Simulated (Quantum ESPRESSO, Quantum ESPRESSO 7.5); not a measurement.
# W: work function by face

Aim: the work function of the low-index faces of W, their order, and how far the functional matters.

Calculated with Quantum ESPRESSO 7.5; plane-wave DFT, PBE, PseudoDojo norm-conserving pseudopotentials (geometry by pw.x at PBE, GBRV ultrasoft).

Experimental background.

“Anisotropic work function of elemental crystals” (2019, arxiv:1902.07811) quotes from earlier work for W (clean single-crystal faces): work function of (110) (clean (110) face) 5.25 eV; work function of (100) (clean (100) face, which reconstructs) 4.65 eV; work function of (111) (clean (111) face) 4.47 eV.

Most raw output is cut from this account.

### Step 1. The starting structure

The cell holds 7 atoms: 7 W. Cell: a = 2.737 Å, b = 2.737 Å, c = 29.407 Å, α = 90.0°, β = 90.0°, γ = 70.5°. It derives from W. Vacuum lies along c.

### Step 2. Relaxing the ions of (110), PBE

BFGS moves the free atoms until their forces fall under forc_conv_thr; those flagged 0 0 0 are held.

The input, 110.relax.in:

```
&control
  prefix = '110.relax'
  outdir = './out'
  pseudo_dir = './pseudo'
  nstep = 40
  forc_conv_thr = 0.001
  calculation = 'relax'
/
&system
  ibrav = 0
  nat = 7
  ntyp = 1
  ecutwfc = 40
  ecutrho = 200
  occupations = 'smearing'
  smearing = 'mv'
  degauss = 0.02
/
&electrons
  conv_thr = 1e-07
  mixing_beta = 0.4
  electron_maxstep = 120
  mixing_mode = 'local-TF'
/
&ions
/
ATOMIC_SPECIES
  W   183.8400  w_pbe_v1.2.uspp.F.UPF
CELL_PARAMETERS angstrom
  2.23445742854949 -1.58000000000000 0.00000000000000
  2.23445742854949 1.58000000000000 0.00000000000000
  0.00000000000000 0.00000000000000 29.40674457129694
ATOMIC_POSITIONS crystal
  W   0.000000000000 0.000000000000 0.272046434130
  W   0.500000000000 0.500000000000 0.348030956087
  W   0.000000000000 0.000000000000 0.424015478043 0 0 0
  W   0.500000000000 0.500000000000 0.500000000000 0 0 0
  W   0.000000000000 0.000000000000 0.575984521957 0 0 0
  W   0.500000000000 0.500000000000 0.651969043913
  W   0.000000000000 0.000000000000 0.727953565870
K_POINTS automatic
  12 12 1 0 0 0
```

Command:

```bash
$ OMP_NUM_THREADS=1 mpirun -n 4 pw.x -nk 4 -in 110.relax.in > 110.relax.out
```

The job ended after 10 min (4 MPI ranks of Arm Neoverse V2, shared host; peak memory 1 GiB; 42 min of CPU time).

The steps of the relaxation:

| step | energy less that of the first step (eV) | largest force (eV/Å) |
| --- | --- | --- |
| 1 | 0.0000 | 0.6434 |
| 2 | -0.0170 | 0.3670 |
| 3 | -0.0243 | 0.0601 |
| 4 | -0.0245 | 0.0366 |
| 5 | -0.0246 | 0.0394 |
| 6 | -0.0247 | 0.0362 |
| 7 | -0.0248 | 0.0278 |
| 8 | -0.0249 | 0.0127 |

The atoms that moved most (Å):

| atom | dx | dy | dz | length |
| --- | --- | --- | --- | --- |
| W2 | 0.000 | 0.000 | -0.036 | 0.036 |
| W6 | 0.000 | 0.000 | 0.036 | 0.036 |
| W7 | 0.000 | 0.000 | -0.007 | 0.007 |
| W1 | 0.000 | 0.000 | 0.007 | 0.007 |

The relaxed structure:

```cif
data_structure
_symmetry_space_group_name_H-M 'P 1'
_symmetry_Int_Tables_number 1
_cell_length_a 2.7366
_cell_length_b 2.7366
_cell_length_c 29.4067
_cell_angle_alpha 90.000
_cell_angle_beta 90.000
_cell_angle_gamma 70.529
_cell_volume 207.64
loop_
_atom_site_label
_atom_site_type_symbol
_atom_site_fract_x
_atom_site_fract_y
_atom_site_fract_z
_atom_site_occupancy
W1 W 0.00000 0.00000 0.27227 1
W2 W 0.50000 0.50000 0.34682 1
W3 W 0.00000 0.00000 0.42402 1
W4 W 0.50000 0.50000 0.50000 1
W5 W 0.00000 0.00000 0.57598 1
W6 W 0.50000 0.50000 0.65318 1
W7 W 0.00000 0.00000 0.72773 1
```

The relaxation lowers the energy by 4 meV an atom. On the free atoms the largest force ends at 0.013 eV/Å.

Read from the output:

* free energy: -15153.3426 eV
* Fermi energy: 9.923 eV

### Step 3. Self-consistent run of (110), PBE

Both faces of the slab are alike, so a plain periodic cell serves and symmetry is kept.

Level of this step: plane-wave DFT, PBE, PseudoDojo norm-conserving pseudopotentials (Quantum ESPRESSO 7.5).

The input, 110.pbe.in:

```
&control
  prefix = '110.pbe'
  outdir = './out'
  pseudo_dir = './pseudo'
  calculation = 'scf'
  tprnfor = .true.
/
&system
  ibrav = 0
  nat = 7
  ntyp = 1
  ecutwfc = 62
  ecutrho = 248
  occupations = 'smearing'
  smearing = 'mv'
  degauss = 0.02
/
&electrons
  conv_thr = 1e-07
  mixing_beta = 0.4
  electron_maxstep = 120
  mixing_mode = 'local-TF'
/
ATOMIC_SPECIES
  W   183.8400  W.dojo-sr-pbe-0.4.1-standard.upf
CELL_PARAMETERS angstrom
  2.23445742854949 -1.58000000000000 0.00000000000000
  2.23445742854949 1.58000000000000 0.00000000000000
  0.00000000000000 0.00000000000000 29.40674457129694
ATOMIC_POSITIONS crystal
  W   0.000000000000 0.000000000000 0.272268317400
  W   0.500000000000 0.500000000000 0.346822541400
  W   0.000000000000 0.000000000000 0.424015478000
  W   0.500000000000 0.500000000000 0.500000000000
  W   0.000000000000 0.000000000000 0.575984522000
  W   0.500000000000 0.500000000000 0.653177458600
  W   0.000000000000 0.000000000000 0.727731682600
K_POINTS automatic
  12 12 1 0 0 0
```

Command:

```bash
$ OMP_NUM_THREADS=1 mpirun -n 4 pw.x -nk 4 -in 110.pbe.in > 110.pbe.out
```

Run time: 2.9 min. Hardware: 4 MPI ranks; peak memory 1.1 GiB.

Read from the output:

```
free energy  : -14445.5685 eV
Fermi energy : 9.855 eV
```

### Step 4. Electrostatic potential of (110)

plot_num = 11 writes the bare and Hartree potential. It leaves out exchange and correlation, which fade slowly, so it flattens close to the surface.

The input, 110.pbe.pot.in:

```
&inputpp
  prefix = '110.pbe'
  outdir = './out'
  filplot = '110.pbe.pot.dat'
  plot_num = 11
/
```

Command:

```bash
$ OMP_NUM_THREADS=1 mpirun -n 4 pp.x -in 110.pbe.pot.in > 110.pbe.pot.out
```

Wall time 0.73 s (4 MPI ranks); peak memory 0.09 GiB; 2.5 s of CPU time.

Numbers from this step:

| Quantity | Value |
| --- | --- |
| work function of the upper face | 4.830 eV |
| slope of the potential above | 5.92e-4 eV/Å |
| upper vacuum line continued to the top atoms, over the Fermi level | 4.827 eV |
| work function of the lower face | 4.831 eV |
| slope of the potential below | -3.82e-4 eV/Å |
| lower vacuum line continued to the bottom atoms, over the Fermi level | 4.828 eV |

The potential energy, planar mean oscillates, so the rows of the table below give means over windows of 2.25 Å about each position, cut where the curve ends. Its maxima inside the range that stand out by 2 % of the span (Å: eV): 9.1: -3.19, 11.3: -2.55, 13.6: -2.83, 15.8: -2.83, 18.1: -2.55, 20.3: -3.19. Its minima: 8.0: -45.2, 10.2: -45.9, 12.5: -45.8, 14.7: -45.8, 16.9: -45.8, 19.2: -45.9, 21.4: -45.2.

Electrostatic potential energy of an electron; zero at the Fermi level. Potential energy, planar mean against z; means over each step:

z (Å), potential energy, planar mean (eV) and a bar from the least value:
```
     1.12        4.8 ##############################
     3.38        4.8 ##############################
     5.62        4.2 #############################
     7.88      -18.9 #
    10.12      -19.6 
    12.38      -19.5 
    14.62      -19.5 
    16.88      -19.5 
    19.12      -19.6 
    21.38      -19.1 #
    23.62        3.9 #############################
    25.88        4.8 ##############################
    28.12        4.8 ##############################
```

### Step 5. SCF with pw.x of (110), LDA

The same atoms under a second functional.

Level of this step: plane-wave DFT, LDA, PseudoDojo norm-conserving pseudopotentials (Quantum ESPRESSO 7.5).

110.lda.in, as its differences from the input of step 3:

```diff
@@ -1,3 +1,3 @@
 &control
-  prefix = '110.pbe'
+  prefix = '110.lda'
   outdir = './out'
@@ -24,3 +24,3 @@
 ATOMIC_SPECIES
-  W   183.8400  W.dojo-sr-pbe-0.4.1-standard.upf
+  W   183.8400  W.dojo-sr-lda-0.4.1-standard.upf
 CELL_PARAMETERS angstrom
```

Command:

```bash
$ OMP_NUM_THREADS=1 mpirun -n 4 pw.x -nk 4 -in 110.lda.in > 110.lda.out
```

Wall time 3.1 min (4 MPI ranks); peak memory 1.1 GiB.

Numbers from this step:

| Property | Result |
| --- | --- |
| free energy | -14458.7681 eV |
| Fermi energy | 9.532 eV |

### Step 6. Electrostatic potential of (110)

The input, 110.lda.pot.in:

```
&inputpp
  prefix = '110.lda'
  outdir = './out'
  filplot = '110.lda.pot.dat'
  plot_num = 11
/
```

Command:

```bash
$ OMP_NUM_THREADS=1 mpirun -n 4 pp.x -in 110.lda.pot.in > 110.lda.pot.out
```

Elapsed: 0.7 s, on 4 MPI ranks; peak memory 0.1 GiB.

Numbers from this step:

- work function of the upper face: 5.099 eV
- slope of the potential above: 4.87e-4 eV/Å
- upper vacuum line continued to the top atoms, over the Fermi level: 5.096 eV
- work function of the lower face: 5.099 eV
- slope of the potential below: -3.13e-4 eV/Å
- lower vacuum line continued to the bottom atoms, over the Fermi level: 5.097 eV

On (110) the work function under LDA lies +0.27 eV from PBE's.

### Step 7. Relaxing the ions of (100), PBE

Level of this step: plane-wave DFT, PBE, GBRV ultrasoft pseudopotentials (Quantum ESPRESSO 7.5).

System of this step: W(100), 5 layers. The cell holds 5 atoms: 5 W. Cell: a = 3.160 Å, b = 3.160 Å, c = 22.320 Å, α = 90.0°, β = 90.0°, γ = 90.0°. It derives from W. Vacuum lies along c.

The input, 100.relax.in:

```
&control
  prefix = '100.relax'
  outdir = './out'
  pseudo_dir = './pseudo'
  nstep = 40
  forc_conv_thr = 0.001
  calculation = 'relax'
/
&system
  ibrav = 0
  nat = 5
  ntyp = 1
  ecutwfc = 40
  ecutrho = 200
  occupations = 'smearing'
  smearing = 'mv'
  degauss = 0.02
/
&electrons
  conv_thr = 1e-07
  mixing_beta = 0.4
  electron_maxstep = 120
  mixing_mode = 'local-TF'
/
&ions
/
ATOMIC_SPECIES
  W   183.8400  w_pbe_v1.2.uspp.F.UPF
CELL_PARAMETERS angstrom
  3.16000000000000 0.00000000000000 0.00000000000000
  0.00000000000000 3.16000000000000 0.00000000000000
  0.00000000000000 0.00000000000000 22.32000000000000
ATOMIC_POSITIONS crystal
  W   0.000000000000 0.000000000000 0.358422939068
  W   0.500000000000 0.500000000000 0.429211469534
  W   0.000000000000 0.000000000000 0.500000000000 0 0 0
  W   0.500000000000 0.500000000000 0.570788530466
  W   0.000000000000 0.000000000000 0.641577060932
K_POINTS automatic
  10 10 1 0 0 0
```

Command:

```bash
$ OMP_NUM_THREADS=1 mpirun -n 4 pw.x -nk 4 -in 100.relax.in > 100.relax.out
```

It took 4.5 min on 4 MPI ranks; peak memory 0.89 GiB.

Step by step:

| step | energy less that of the first step (eV) | largest force (eV/Å) |
| --- | --- | --- |
| 1 | 0.0000 | 1.6646 |
| 2 | -0.1453 | 0.8236 |
| 3 | -0.1969 | 0.2125 |
| 4 | -0.1993 | 0.1620 |
| 5 | -0.2015 | 0.1289 |
| 6 | -0.2038 | 0.0883 |
| 7 | -0.2058 | 0.0310 |
| 8 | -0.2060 | 0.0008 |

The atoms that moved most (Å):

| atom | dx | dy | dz | length |
| --- | --- | --- | --- | --- |
| W5 | 0.000 | 0.000 | -0.092 | 0.092 |
| W1 | 0.000 | 0.000 | 0.092 | 0.092 |
| W4 | 0.000 | 0.000 | 0.044 | 0.044 |
| W2 | 0.000 | 0.000 | -0.044 | 0.044 |

The relaxation lowers the energy by 41 meV an atom. On the free atoms the largest force ends at 0.001 eV/Å.

This step gave:

```
free energy  : -10820.7591 eV
Fermi energy : 5.448 eV
```

### Step 8. SCF with pw.x of (100), PBE

Level of this step: plane-wave DFT, PBE, PseudoDojo norm-conserving pseudopotentials (Quantum ESPRESSO 7.5).

The input, 100.pbe.in:

```
&control
  prefix = '100.pbe'
  outdir = './out'
  pseudo_dir = './pseudo'
  calculation = 'scf'
  tprnfor = .true.
/
&system
  ibrav = 0
  nat = 5
  ntyp = 1
  ecutwfc = 62
  ecutrho = 248
  occupations = 'smearing'
  smearing = 'mv'
  degauss = 0.02
/
&electrons
  conv_thr = 1e-07
  mixing_beta = 0.4
  electron_maxstep = 120
  mixing_mode = 'local-TF'
/
ATOMIC_SPECIES
  W   183.8400  W.dojo-sr-pbe-0.4.1-standard.upf
CELL_PARAMETERS angstrom
  3.16000000000000 0.00000000000000 0.00000000000000
  0.00000000000000 3.16000000000000 0.00000000000000
  0.00000000000000 0.00000000000000 22.32000000000000
ATOMIC_POSITIONS crystal
  W   0.000000000000 0.000000000000 0.362555646100
  W   0.500000000000 0.500000000000 0.427242264700
  W   0.000000000000 0.000000000000 0.500000000000
  W   0.500000000000 0.500000000000 0.572757735300
  W   0.000000000000 0.000000000000 0.637444353900
K_POINTS automatic
  10 10 1 0 0 0
```

Command:

```bash
$ OMP_NUM_THREADS=1 mpirun -n 4 pw.x -nk 4 -in 100.pbe.in > 100.pbe.out
```

It took 96 s on 4 MPI ranks; peak memory 0.77 GiB.

Numbers from this step:

- free energy: -10315.2118 eV
- Fermi energy: 5.406 eV

### Step 9. Potential by pp.x of (100)

The input, 100.pbe.pot.in:

```
&inputpp
  prefix = '100.pbe'
  outdir = './out'
  filplot = '100.pbe.pot.dat'
  plot_num = 11
/
```

Command:

```bash
$ OMP_NUM_THREADS=1 mpirun -n 4 pp.x -in 100.pbe.pot.in > 100.pbe.pot.out
```

Run time: 0.71 s. Hardware: 4 MPI ranks; peak memory 0.11 GiB; 2.5 s of CPU time.

This step gave:

```
work function of the upper face                                       : 4.150 eV
slope of the potential above                                          : 7.87e-4 eV/Å
upper vacuum line continued to the top atoms, over the Fermi level    : 4.146 eV
work function of the lower face                                       : 4.150 eV
slope of the potential below                                          : -5.61e-4 eV/Å
lower vacuum line continued to the bottom atoms, over the Fermi level : 4.147 eV
```

The potential energy, planar mean oscillates, so the rows of the table below give means over windows of 1.55 Å about each position, cut where the curve ends. Its maxima inside the range that stand out by 2 % of the span (Å: eV): 8.8: -11.7, 10.3: -8.66, 12.0: -8.66, 13.5: -11.7. Its minima: 8.1: -31.6, 9.5: -32.2, 11.2: -32.0, 12.8: -32.2, 14.3: -31.6.

Electrostatic potential energy of an electron; zero at the Fermi level. Potential energy, planar mean against z; means over each step:

| z (Å) | potential energy, planar mean (eV) |
| --- | --- |
| 0.78 | 4.15 |
| 2.33 | 4.15 |
| 3.88 | 4.14 |
| 5.43 | 3.96 |
| 6.98 | -1.95 |
| 8.53 | -21.2 |
| 10.08 | -18.9 |
| 11.63 | -19.0 |
| 13.18 | -21.3 |
| 14.73 | -14.2 |
| 16.28 | 3.42 |
| 17.83 | 4.13 |
| 19.38 | 4.15 |
| 20.93 | 4.15 |

### Step 10. SCF with pw.x of (100), LDA

Level of this step: plane-wave DFT, LDA, PseudoDojo norm-conserving pseudopotentials (Quantum ESPRESSO 7.5).

100.lda.in, as its differences from the input of step 8:

```diff
@@ -1,3 +1,3 @@
 &control
-  prefix = '100.pbe'
+  prefix = '100.lda'
   outdir = './out'
@@ -24,3 +24,3 @@
 ATOMIC_SPECIES
-  W   183.8400  W.dojo-sr-pbe-0.4.1-standard.upf
+  W   183.8400  W.dojo-sr-lda-0.4.1-standard.upf
 CELL_PARAMETERS angstrom
```

Command:

```bash
$ OMP_NUM_THREADS=1 mpirun -n 4 pw.x -nk 4 -in 100.lda.in > 100.lda.out
```

Elapsed: 99 s, on 4 MPI ranks; peak memory 0.78 GiB; 6.6 min of CPU time.

Read from the output:

| Property | Result |
| --- | --- |
| free energy | -10324.3526 eV |
| Fermi energy | 5.088 eV |

### Step 11. Electrostatic potential of (100)

The input, 100.lda.pot.in:

```
&inputpp
  prefix = '100.lda'
  outdir = './out'
  filplot = '100.lda.pot.dat'
  plot_num = 11
/
```

Command:

```bash
$ OMP_NUM_THREADS=1 mpirun -n 4 pp.x -in 100.lda.pot.in > 100.lda.pot.out
```

It took 0.69 s on 4 MPI ranks; peak memory 0.11 GiB; 2.4 s of CPU time.

This step gave:

- work function of the upper face: 4.443 eV
- slope of the potential above: 6.32e-4 eV/Å
- upper vacuum line continued to the top atoms, over the Fermi level: 4.439 eV
- work function of the lower face: 4.443 eV
- slope of the potential below: -4.48e-4 eV/Å
- lower vacuum line continued to the bottom atoms, over the Fermi level: 4.440 eV

On (100) the work function under LDA lies +0.29 eV from PBE's.

### Step 12. Relaxation with pw.x of (111), PBE

Level of this step: plane-wave DFT, PBE, GBRV ultrasoft pseudopotentials (Quantum ESPRESSO 7.5).

System of this step: W(111), 9 layers. The cell holds 9 atoms: 9 W. Its edges and angles: a = 4.469 Å, b = 4.469 Å, c = 23.298 Å, α = 90.0°, β = 90.0°, γ = 60.0°. It derives from W. Vacuum lies along c.

The input, 111.relax.in:

```
&control
  prefix = '111.relax'
  outdir = './out'
  pseudo_dir = './pseudo'
  nstep = 40
  forc_conv_thr = 0.001
  calculation = 'relax'
/
&system
  ibrav = 0
  nat = 9
  ntyp = 1
  ecutwfc = 40
  ecutrho = 200
  occupations = 'smearing'
  smearing = 'mv'
  degauss = 0.02
/
&electrons
  conv_thr = 1e-07
  mixing_beta = 0.4
  electron_maxstep = 120
  mixing_mode = 'local-TF'
/
&ions
/
ATOMIC_SPECIES
  W   183.8400  w_pbe_v1.2.uspp.F.UPF
CELL_PARAMETERS angstrom
  4.46891485709898 0.00000000000000 0.00000000000000
  2.23445742854949 3.87019379359742 0.00000000000000
  0.00000000000000 0.00000000000000 23.29770740255687
ATOMIC_POSITIONS crystal
  W   0.333333333300 0.333333333300 0.343381426411
  W   0.666666666700 0.666666666700 0.382536069808
  W   0.000000000000 0.000000000000 0.421690713206 0 0 0
  W   0.333333333300 0.333333333300 0.460845356603 0 0 0
  W   0.666666666700 0.666666666700 0.500000000000 0 0 0
  W   0.000000000000 0.000000000000 0.539154643397 0 0 0
  W   0.333333333300 0.333333333300 0.578309286794 0 0 0
  W   0.666666666700 0.666666666700 0.617463930192
  W   0.000000000000 0.000000000000 0.656618573589
K_POINTS automatic
  6 6 1 0 0 0
```

Command:

```bash
$ OMP_NUM_THREADS=1 mpirun -n 4 pw.x -nk 2 -in 111.relax.in > 111.relax.out
```

Elapsed: 7.9 min, on 4 MPI ranks; peak memory 1.3 GiB; 32 min of CPU time.

Step by step:

| step | energy less that of the first step (eV) | largest force (eV/Å) |
| --- | --- | --- |
| 1 | 0.0000 | 2.3116 |
| 2 | -0.1970 | 1.7523 |
| 3 | -0.3485 | 1.1279 |
| 4 | -0.4693 | 0.7139 |
| 5 | -0.4951 | 0.5672 |
| 6 | -0.5094 | 0.2364 |
| 7 | -0.5128 | 0.0281 |
| 8 | -0.5129 | 0.0012 |

The atoms that moved most (Å):

| atom | dx | dy | dz | length |
| --- | --- | --- | --- | --- |
| W1 | 0.000 | 0.000 | 0.212 | 0.212 |
| W9 | 0.000 | 0.000 | -0.212 | 0.212 |
| W2 | 0.000 | 0.000 | 0.059 | 0.059 |
| W8 | 0.000 | 0.000 | -0.059 | 0.059 |

The relaxation lowers the energy by 57 meV an atom. On the free atoms the largest force ends at 0.001 eV/Å.

Read from the output:

| Quantity | Value |
| --- | --- |
| free energy | -19478.4506 eV |
| Fermi energy | 5.397 eV |

(Part 1 of 2 ends here.)

[Logs are printed without paths, hosts, clocks, repeated set-up lines and the standing remarks that a program may print on its own settings, such as how far it seeks lower states.]

[Hosts, paths, dates, database ids (printed as entryN), source tags and the programs' standing remarks are cut or masked in the printed files.]

[Maps of the electrostatic potential energy from the unnamed code leave out the sawtooth potential of an applied field or a dipole correction, so their vacuum need not be flat; planar profiles and work functions include it.]
